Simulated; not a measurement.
## ZnH2O2 (model structure): what the settings do to the optical spectrum

How far do the settings move the optical read-outs of ZnH2O2 (model structure)? The structure is a model built here, which may or may not match a known phase.

Main program and level: unnamed code; DFT, PBE, plane-wave PAW, default files, scalar-relativistic, independent-particle optical response without local fields.

Most raw output is cut from this account.

## (1) The structure

The cell holds 5 atoms: 1 Zn, 2 O and 2 H. Its edges and angles: a = 3.220 Å, b = 3.222 Å, c = 31.510 Å, α = 90.0°, β = 90.0°, γ = 120.1°. All Mn replaced by Zn in a single layer of MnH2O2. Vacuum lies along c. The height across the vacuum is the one that the program set for its solve, not the one typed.

## (2) Relaxation

The structure was built or cut out here, so it is relaxed before any spectrum is computed.

This step: DFT, PBE, plane-wave PAW, default files, scalar-relativistic, relaxation.

Contents of input.yaml:

```yaml
crystal:
  lattice:
    - [3.21985043, 0.0, 0.0]
    - [-1.61666552, 2.78706558, 0.0]
    - [0.0, 0.0, 20.04086868]
  atoms:
    - { symbol: Zn, position: [0.0, 0.0, 0.50009123] }
    - { symbol: O, position: [0.67354974, 0.3366134, 0.44908459] }
    - { symbol: O, position: [0.32186861, 0.67176714, 0.55248544] }
    - { symbol: H, position: [0.73522863, 0.40303933, 0.40381636] }
    - { symbol: H, position: [0.4177356, 0.76903388, 0.59618364] }
  periodic: [true, true, false]
kpoints:
  mp_grid: { grid: [10, 10, 1] }
scf:
  occupations: { method: fermi_dirac, width: 0.05 }
hamiltonian:
  xc: pbe
  pseudopotentials: { kind: paw }
output:
  forces: true
  stress: true
relax:
  f_tol: 0.02
  max_steps: 50
  cell: {}
```

The run is started by

```sh
$ dft run input.yaml --threads 4 --pin off --max-ram 8192MiB --backend cpu --events-out ev --progress --plain --runs-dir out
```

The job ended after 23 s (4 threads of Intel Xeon Platinum 8488C (Sapphire Rapids), shared host; peak memory 0.74 GiB).

With the open boundary the program solves in a cell lengthened to 31.5 Å along the normal; volumes below are of that cell.

Step by step:

```csv
step,energy less that of the first step (eV),largest force component (eV/Å),volume (Å³)
1,0.0000,2.1080,282.77
2,-0.0943,0.4014,282.66
3,-0.1080,0.7124,284.19
4,-0.1271,0.1166,284.99
5,-0.1268,0.0420,286.16
6,-0.1274,0.0012,285.74
7*,-0.1301,0.0010,285.74
```

Relaxation steps marked * repeat the geometry before them on a plane-wave basis chosen anew for their cell, so energy and pressure can jump there.

```csv
cell as run,before,after,change
a (Å),3.220,3.236,+0.5 %
b (Å),3.222,3.236,+0.4 %
γ (°),120.12,120.00,-0.1 %
```

The atoms that moved most (Å, along periodic axes as changes of fractional coordinates times the final cell, across vacuum about the mean position):

```csv
atom,dx,dy,dz,length
H5,-0.070,-0.185,0.075,0.212
H4,-0.071,-0.095,-0.061,0.133
O3,0.083,0.087,-0.017,0.121
Zn1,0.038,0.101,0.005,0.108
O2,0.021,0.092,-0.001,0.094
```

Final coordinates:

```xyz
5
Lattice="3.2357 0.0037 0.0000 -1.6214 2.8007 0.0000 0.0000 0.0000 31.5104" Properties=species:S:1:pos:R:3
Zn    0.0375    0.1013   10.0271
O     1.6543    1.0372    8.9986
O     0.0350    1.9696   11.0555
H     1.6545    1.0366    8.0315
H     0.0347    1.9699   12.0227
```

The relaxation ends with a largest force component of 9.9e-4 eV/Å.

## (3) Spectrum

The spectrum is a sum over vertical transitions between filled and empty bands at the fixed density, so many empty bands are needed.

This step: DFT, PBE, plane-wave PAW, default files, scalar-relativistic, independent-particle optical response without local fields.

Contents of input.yaml:

```yaml
crystal:
  lattice:
    - [3.2357251687, 0.0036848085, 0.0]
    - [-1.6214465929, 2.800669668, 0.0]
    - [0.0, 0.0, 31.5104147936]
  atoms:
    - { symbol: Zn, position: [0.0297058846, 0.0361343681, 0.3182155265] }
    - { symbol: O, position: [0.6963791556, 0.3694169686, 0.2855763907] }
    - { symbol: O, position: [0.3629975824, 0.7027835869, 0.3508537196] }
    - { symbol: H, position: [0.6963539279, 0.3692258123, 0.2548843846] }
    - { symbol: H, position: [0.3629460294, 0.7028930141, 0.3815459807] }
  periodic: [true, true, false]
kpoints:
  mp_grid: { grid: [9, 9, 1] }
scf:
  occupations: { method: fixed }
hamiltonian:
  xc: pbe
  pseudopotentials: { kind: paw }
output:
  optics:
    e_range: [0, 15]
    de: 0.05
    sigma: 0.1
    nscf_kmesh: { grid: [14, 14, 1] }
    bands: { spectra_wanted_up_to: 15 }
```

It took 62 s on 4 threads; peak memory 2.1 GiB.

Read-outs, printed or worked out from the files:

| Quantity | Value |
| --- | --- |
| static polarisability along x | 0.9403 Å |
| onset (0.5 % absorbance, or the direct gap if higher) | 3.095 eV |
| strongest absorbance peak | 14.26 eV |
| peak absorbance | 10.87 % |
| least direct gap on the mesh | 2.364 eV |
| bands summed | 66 |
| spectra valid up to | 20.40 eV |
| program's estimate of the k-sum error in Im epsilon | 0.13 % |
| electrons in the f-sum | 8.550 |

The absorbance of the free sheet, E ∥ x or y has structure finer than the step of the table below, so its rows give means over 0.5 eV, whole bins alone (the curve runs from 0 to 15 eV). Peaks (eV: height): 9.25: 6.38, 11.15: 6.52, 14.25: 10.9.

Absorbance of the free sheet, E ∥ x or y against photon energy; means over each step:

photon energy (eV), absorbance of the free sheet, E ∥ x or y (%) and a bar:
```
      2.0        0.0 
      2.5        0.1 
      3.0        0.4 #
      3.5        1.9 ######
      4.0        1.6 #####
      4.5        1.2 ####
      5.0        1.2 ####
      5.5        1.4 #####
      6.0        1.9 ######
      6.5        2.6 #########
      7.0        2.5 ########
      7.5        3.3 ###########
      8.0        3.9 #############
      8.5        4.8 ################
      9.0        5.8 ###################
      9.5        6.1 ####################
     10.0        5.5 ##################
     10.5        5.3 ##################
     11.0        5.7 ###################
     11.5        5.5 ##################
     12.0        4.9 ################
     12.5        5.9 ####################
     13.0        6.0 ####################
     13.5        7.4 #########################
     14.0        8.9 #############################
     14.5        9.1 ##############################
```

## (4) Line width, 0.03 eV

The broadening is typed; it stands in for lifetimes and for the finite mesh, and it sets peak heights.

input.yaml, as its differences from that of step 3:

```diff
@@ -23,3 +23,3 @@
     de: 0.05
-    sigma: 0.1
+    sigma: 0.03
     nscf_kmesh: { grid: [14, 14, 1] }
```

It took 62 s on 4 threads; peak memory 2 GiB; 4.1 min of CPU time.

This step gave:

```
static polarisability along x                         : 0.9405 Å
onset (0.5 % absorbance, or the direct gap if higher) : 3.110 eV
peak absorbance                                       : 12.41 %
bands summed                                          : 64
spectra valid up to                                   : 20.21 eV
program's estimate of the k-sum error in Im epsilon   : 0.12 %
electrons in the f-sum                                : 8.444
```

The absorbance of the free sheet has structure finer than the step of the table below, so its rows give means over 0.5 eV, whole bins alone (the curve runs from 0 to 15 eV). Peaks (eV: height): base run 9.25: 6.38, 11.15: 6.52, 14.25: 10.9; line width, 0.03 eV 9.25: 6.50, 11.10: 7.10, 12.50: 6.63, 13.70: 10.3, 14.25: 12.3, 14.85: 10.2.

The runs together. The absorbance of the free sheet by photon energy; means over each step:

```csv
photon energy (eV),base run (%),"line width, 0.03 eV (%)"
2.0,7.1e-5,0
2.5,0.0825,0.0813
3.0,0.419,0.407
3.5,1.87,1.90
4.0,1.57,1.56
4.5,1.24,1.24
5.0,1.21,1.21
5.5,1.44,1.42
6.0,1.88,1.87
6.5,2.60,2.63
7.0,2.47,2.46
7.5,3.27,3.27
8.0,3.88,3.87
8.5,4.84,4.85
9.0,5.82,5.83
9.5,6.06,6.06
10.0,5.50,5.49
10.5,5.33,5.34
11.0,5.73,5.75
11.5,5.52,5.52
12.0,4.93,4.89
12.5,5.93,5.93
13.0,5.97,5.95
13.5,7.43,7.48
14.0,8.89,8.82
14.5,9.06,9.01
```

The static polarisability hardly moves (0.9403 to 0.9405 Å), the least direct gap stays at 2.36 eV and the onset goes from 3.09 to 3.11 eV, at about the same cost.

## (5) Biaxial strain, x +6.0 %, y +6.0 %

Deforming the cell changes overlaps and with them gaps and oscillator strengths.

input.yaml, as its differences from that of step 4:

```diff
@@ -2,4 +2,4 @@
   lattice:
-    - [3.2357251687, 0.0036848085, 0.0]
-    - [-1.6214465929, 2.800669668, 0.0]
+    - [3.4298686788, 0.003905897, 0.0]
+    - [-1.7187333885, 2.9687098481, 0.0]
     - [0.0, 0.0, 31.5104147936]
@@ -23,4 +23,4 @@
     de: 0.05
-    sigma: 0.03
-    nscf_kmesh: { grid: [14, 14, 1] }
+    sigma: 0.1
+    nscf_kmesh: { grid: [12, 12, 1] }
     bands: { spectra_wanted_up_to: 15 }
```

Wall time 54 s (4 threads); peak memory 1.9 GiB; 3.5 min of CPU time.

Numbers from this step:

| Quantity | Value |
| --- | --- |
| static polarisability along x | 0.9701 Å |
| onset (0.5 % absorbance, or the direct gap if higher) | 3.072 eV |
| strongest absorbance peak | 7.879 eV |
| peak absorbance | 8.374 % |
| least direct gap on the mesh | 2.568 eV |
| bands summed | 68 |
| program's estimate of the k-sum error in Im epsilon | 0.18 % |
| electrons in the f-sum | 8.136 |

The atoms keep their fractional positions in the strained cell; they aren't relaxed.

The absorbance of the free sheet has structure finer than the step of the table below, so its rows give means over 0.5 eV, whole bins alone (the curve runs from 0 to 15 eV). Peaks (eV: height): base run 9.25: 6.38, 11.15: 6.52, 14.25: 10.9; biaxial strain, x +6.0 %, y +6.0 % 7.90: 8.31, 10.30: 4.88, 11.00: 5.49, 12.45: 7.46, 13.35: 7.65, 13.75: 7.55.

The runs together. The absorbance of the free sheet by photon energy; means over each step:

```csv
photon energy (eV),base run (%),"biaxial strain, x +6.0 %, y +6.0 % (%)"
2.0,7.1e-5,0
2.5,0.0825,0.0376
3.0,0.419,0.596
3.5,1.87,2.10
4.0,1.57,2.14
4.5,1.24,1.69
5.0,1.21,1.61
5.5,1.44,1.98
6.0,1.88,2.54
6.5,2.60,3.07
7.0,2.47,3.57
7.5,3.27,4.49
8.0,3.88,6.64
8.5,4.84,4.63
9.0,5.82,4.34
9.5,6.06,4.13
10.0,5.50,4.24
10.5,5.33,4.27
11.0,5.73,4.92
11.5,5.52,4.20
12.0,4.93,5.93
12.5,5.93,6.74
13.0,5.97,6.43
13.5,7.43,6.88
14.0,8.89,6.23
14.5,9.06,5.58
```

The static polarisability goes from 0.940 to 0.970 Å, the least direct gap goes from 2.36 to 2.57 eV and the onset goes from 3.09 to 3.07 eV, at about the same cost.

## (6) One more variant

In this try the input is made faulty on purpose, to show what that does.

input.yaml, as its differences from that of step 5:

```diff
@@ -2,4 +2,4 @@
   lattice:
-    - [3.4298686788, 0.003905897, 0.0]
-    - [-1.7187333885, 2.9687098481, 0.0]
+    - [3.2357251687, 0.0036848085, 0.0]
+    - [-1.6214465929, 2.800669668, 0.0]
     - [0.0, 0.0, 31.5104147936]
@@ -15,3 +15,5 @@
 scf:
-  occupations: { method: fixed }
+  occupations: { method: fermi_dirac, width: 0.3 }
+  n_extra_bands: 0
+  max_iter: 100
 hamiltonian:
@@ -24,3 +26,3 @@
     sigma: 0.1
-    nscf_kmesh: { grid: [12, 12, 1] }
+    nscf_kmesh: { grid: [14, 14, 1] }
     bands: { spectra_wanted_up_to: 15 }
```

The job ended after 0.05 s (4 threads; peak memory 0.099 GiB).

The run ended with an error.

The program's message: “Error: inconsistent input (scf.n_extra_bands, scf.occupations.method): n_bands = 13 leaves no empty band above the 13 bands per channel that the deck's 26 electrons occupy, and the occupations search …”

The change that led to it: scf.n_extra_bands = 0 and scf.occupations = {"method": "fermi_dirac", "width": 0.3}.

The base run's input doesn't have this fault.

## (7) Settings drawn wide

A run with unusual but legal settings.

input.yaml, as its differences from that of step 6:

```diff
@@ -15,8 +15,7 @@
 scf:
-  occupations: { method: fermi_dirac, width: 0.3 }
-  n_extra_bands: 0
-  max_iter: 100
+  occupations: { method: tetrahedron }
+  mixing: { algorithm: broyden, beta: 0.05, ndim: 8 }
 hamiltonian:
   xc: pbe
-  pseudopotentials: { kind: paw }
+  pseudopotentials: { kind: paw_fr }
 output:
@@ -28 +27,4 @@
     bands: { spectra_wanted_up_to: 15 }
+magnetization:
+  noncollinear: true
+  spin_orbit: true
```

Wall time 7.2 min (4 threads); peak memory 5.7 GiB.

The run was cut off at the time limit after its SCF cycle had converged; no result of it is taken.

## (8) Cutoff, 600 eV

The plane-wave cutoff bounds the basis of the wave functions.

input.yaml, as its differences from that of step 7:

```diff
@@ -15,7 +15,8 @@
 scf:
-  occupations: { method: tetrahedron }
-  mixing: { algorithm: broyden, beta: 0.05, ndim: 8 }
+  occupations: { method: fixed }
 hamiltonian:
   xc: pbe
-  pseudopotentials: { kind: paw_fr }
+  pseudopotentials: { kind: paw }
+basis:
+  ecutwfc: 600
 output:
@@ -27,4 +28 @@
     bands: { spectra_wanted_up_to: 15 }
-magnetization:
-  noncollinear: true
-  spin_orbit: true
```

It took 97 s on 4 threads; peak memory 3 GiB; 6.4 min of CPU time.

Read-outs, printed or worked out from the files:

```
static polarisability along x                         : 0.9401 Å
onset (0.5 % absorbance, or the direct gap if higher) : 3.098 eV
strongest absorbance peak                             : 14.28 eV
peak absorbance                                       : 10.78 %
least direct gap on the mesh                          : 2.366 eV
bands summed                                          : 65
spectra valid up to                                   : 20.37 eV
program's estimate of the k-sum error in Im epsilon   : 0.17 %
electrons in the f-sum                                : 8.529
```

The absorbance of the free sheet has structure finer than the step of the table below, so its rows give means over 0.5 eV, whole bins alone (the curve runs from 0 to 15 eV). Peaks (eV: height): base run 9.25: 6.38, 11.15: 6.52, 14.25: 10.9; cutoff, 600 eV 9.25: 6.42, 11.20: 6.59, 13.80: 9.71, 14.30: 10.7.

The runs together. Absorbance of the free sheet against photon energy; means over each step:

```csv
photon energy (eV),base run (%),"cutoff, 600 eV (%)"
2.0,7.1e-5,6.6e-5
2.5,0.0825,0.0818
3.0,0.419,0.416
3.5,1.87,1.87
4.0,1.57,1.56
4.5,1.24,1.25
5.0,1.21,1.18
5.5,1.44,1.45
6.0,1.88,1.89
6.5,2.60,2.58
7.0,2.47,2.52
7.5,3.27,3.22
8.0,3.88,3.89
8.5,4.84,4.82
9.0,5.82,5.83
9.5,6.06,6.02
10.0,5.50,5.55
10.5,5.33,5.33
11.0,5.73,5.64
11.5,5.52,5.71
12.0,4.93,4.72
12.5,5.93,6.14
13.0,5.97,5.99
13.5,7.43,7.08
14.0,8.89,9.07
14.5,9.06,9.16
```

The static polarisability stays at 0.940 Å, the least direct gap hardly moves (2.364 to 2.366 eV) and the onset hardly moves (3.095 to 3.098 eV), at 1.6 times the base run's time.

## (9) The ladder

Missteps, static runs and runs along another axis are left out of this table.

Times are for 4 threads of Intel Xeon Platinum 8488C (Sapphire Rapids), shared host. The runs compared:

```csv
no.,run,static polarisability along x (Å),least direct gap on the mesh (eV),"onset (0.5 % absorbance, or the direct gap if higher) (eV)",time,memory (GiB)
1,spectrum,0.9403,2.364,3.095,62 s,2.1
2,"line width, 0.03 eV",0.9405,2.364,3.110,62 s,2.0
3,"biaxial strain, x +6.0 %, y +6.0 %",0.9701,2.568,3.072,54 s,1.9
4,"cutoff, 600 eV",0.9401,2.366,3.098,97 s,3.0
```

## (10) Summary of results

```json
{"static polarisability along x": "0.940 Å", "onset (0.5 % absorbance, or the direct gap if higher)": "3.09 eV", "strongest absorbance peak": "14.3 eV", "peak absorbance": "10.9 %"}
```

The static polarisability, missteps apart, moves most in “biaxial strain, x +6.0 %, y +6.0 %” (+3 %). It changes by under 1 % in “cutoff, 600 eV” and “line width, 0.03 eV”. The absorbance passes 0.5 % only at 3.09 eV, 0.73 eV above the least direct gap: the lowest transitions are weak or forbidden for this polarisation, or few states take part. Across the runs of step 9 the static polarisability along x runs from 0.940 Å (cutoff, 600 eV) to 0.970 Å (biaxial strain, x +6.0 %, y +6.0 %), while the wall time spans a factor of 1.8. Excitons and phonon-assisted transitions are missing, and so are local fields; PBE gaps are as a rule too small, which pulls the onset down and the polarisability up. In the base run ε includes the program's bounded estimate of what the bands above those summed add. In the base run the cell is 31.5 Å high, and the in-plane polarisability is (ε − 1) times that height over 4π; a run in another cell uses its own height. Besides steps told in other documents, this task had 1 step that ran out of time; those not told in a step above aren't shown.

[Logs are printed without paths, hosts, clocks, repeated set-up lines and the standing remarks that a program may print on its own settings, such as how far it seeks lower states.]

[Hosts, paths, dates, database ids (printed as entryN), source tags and the programs' standing remarks are cut or masked in the printed files.]
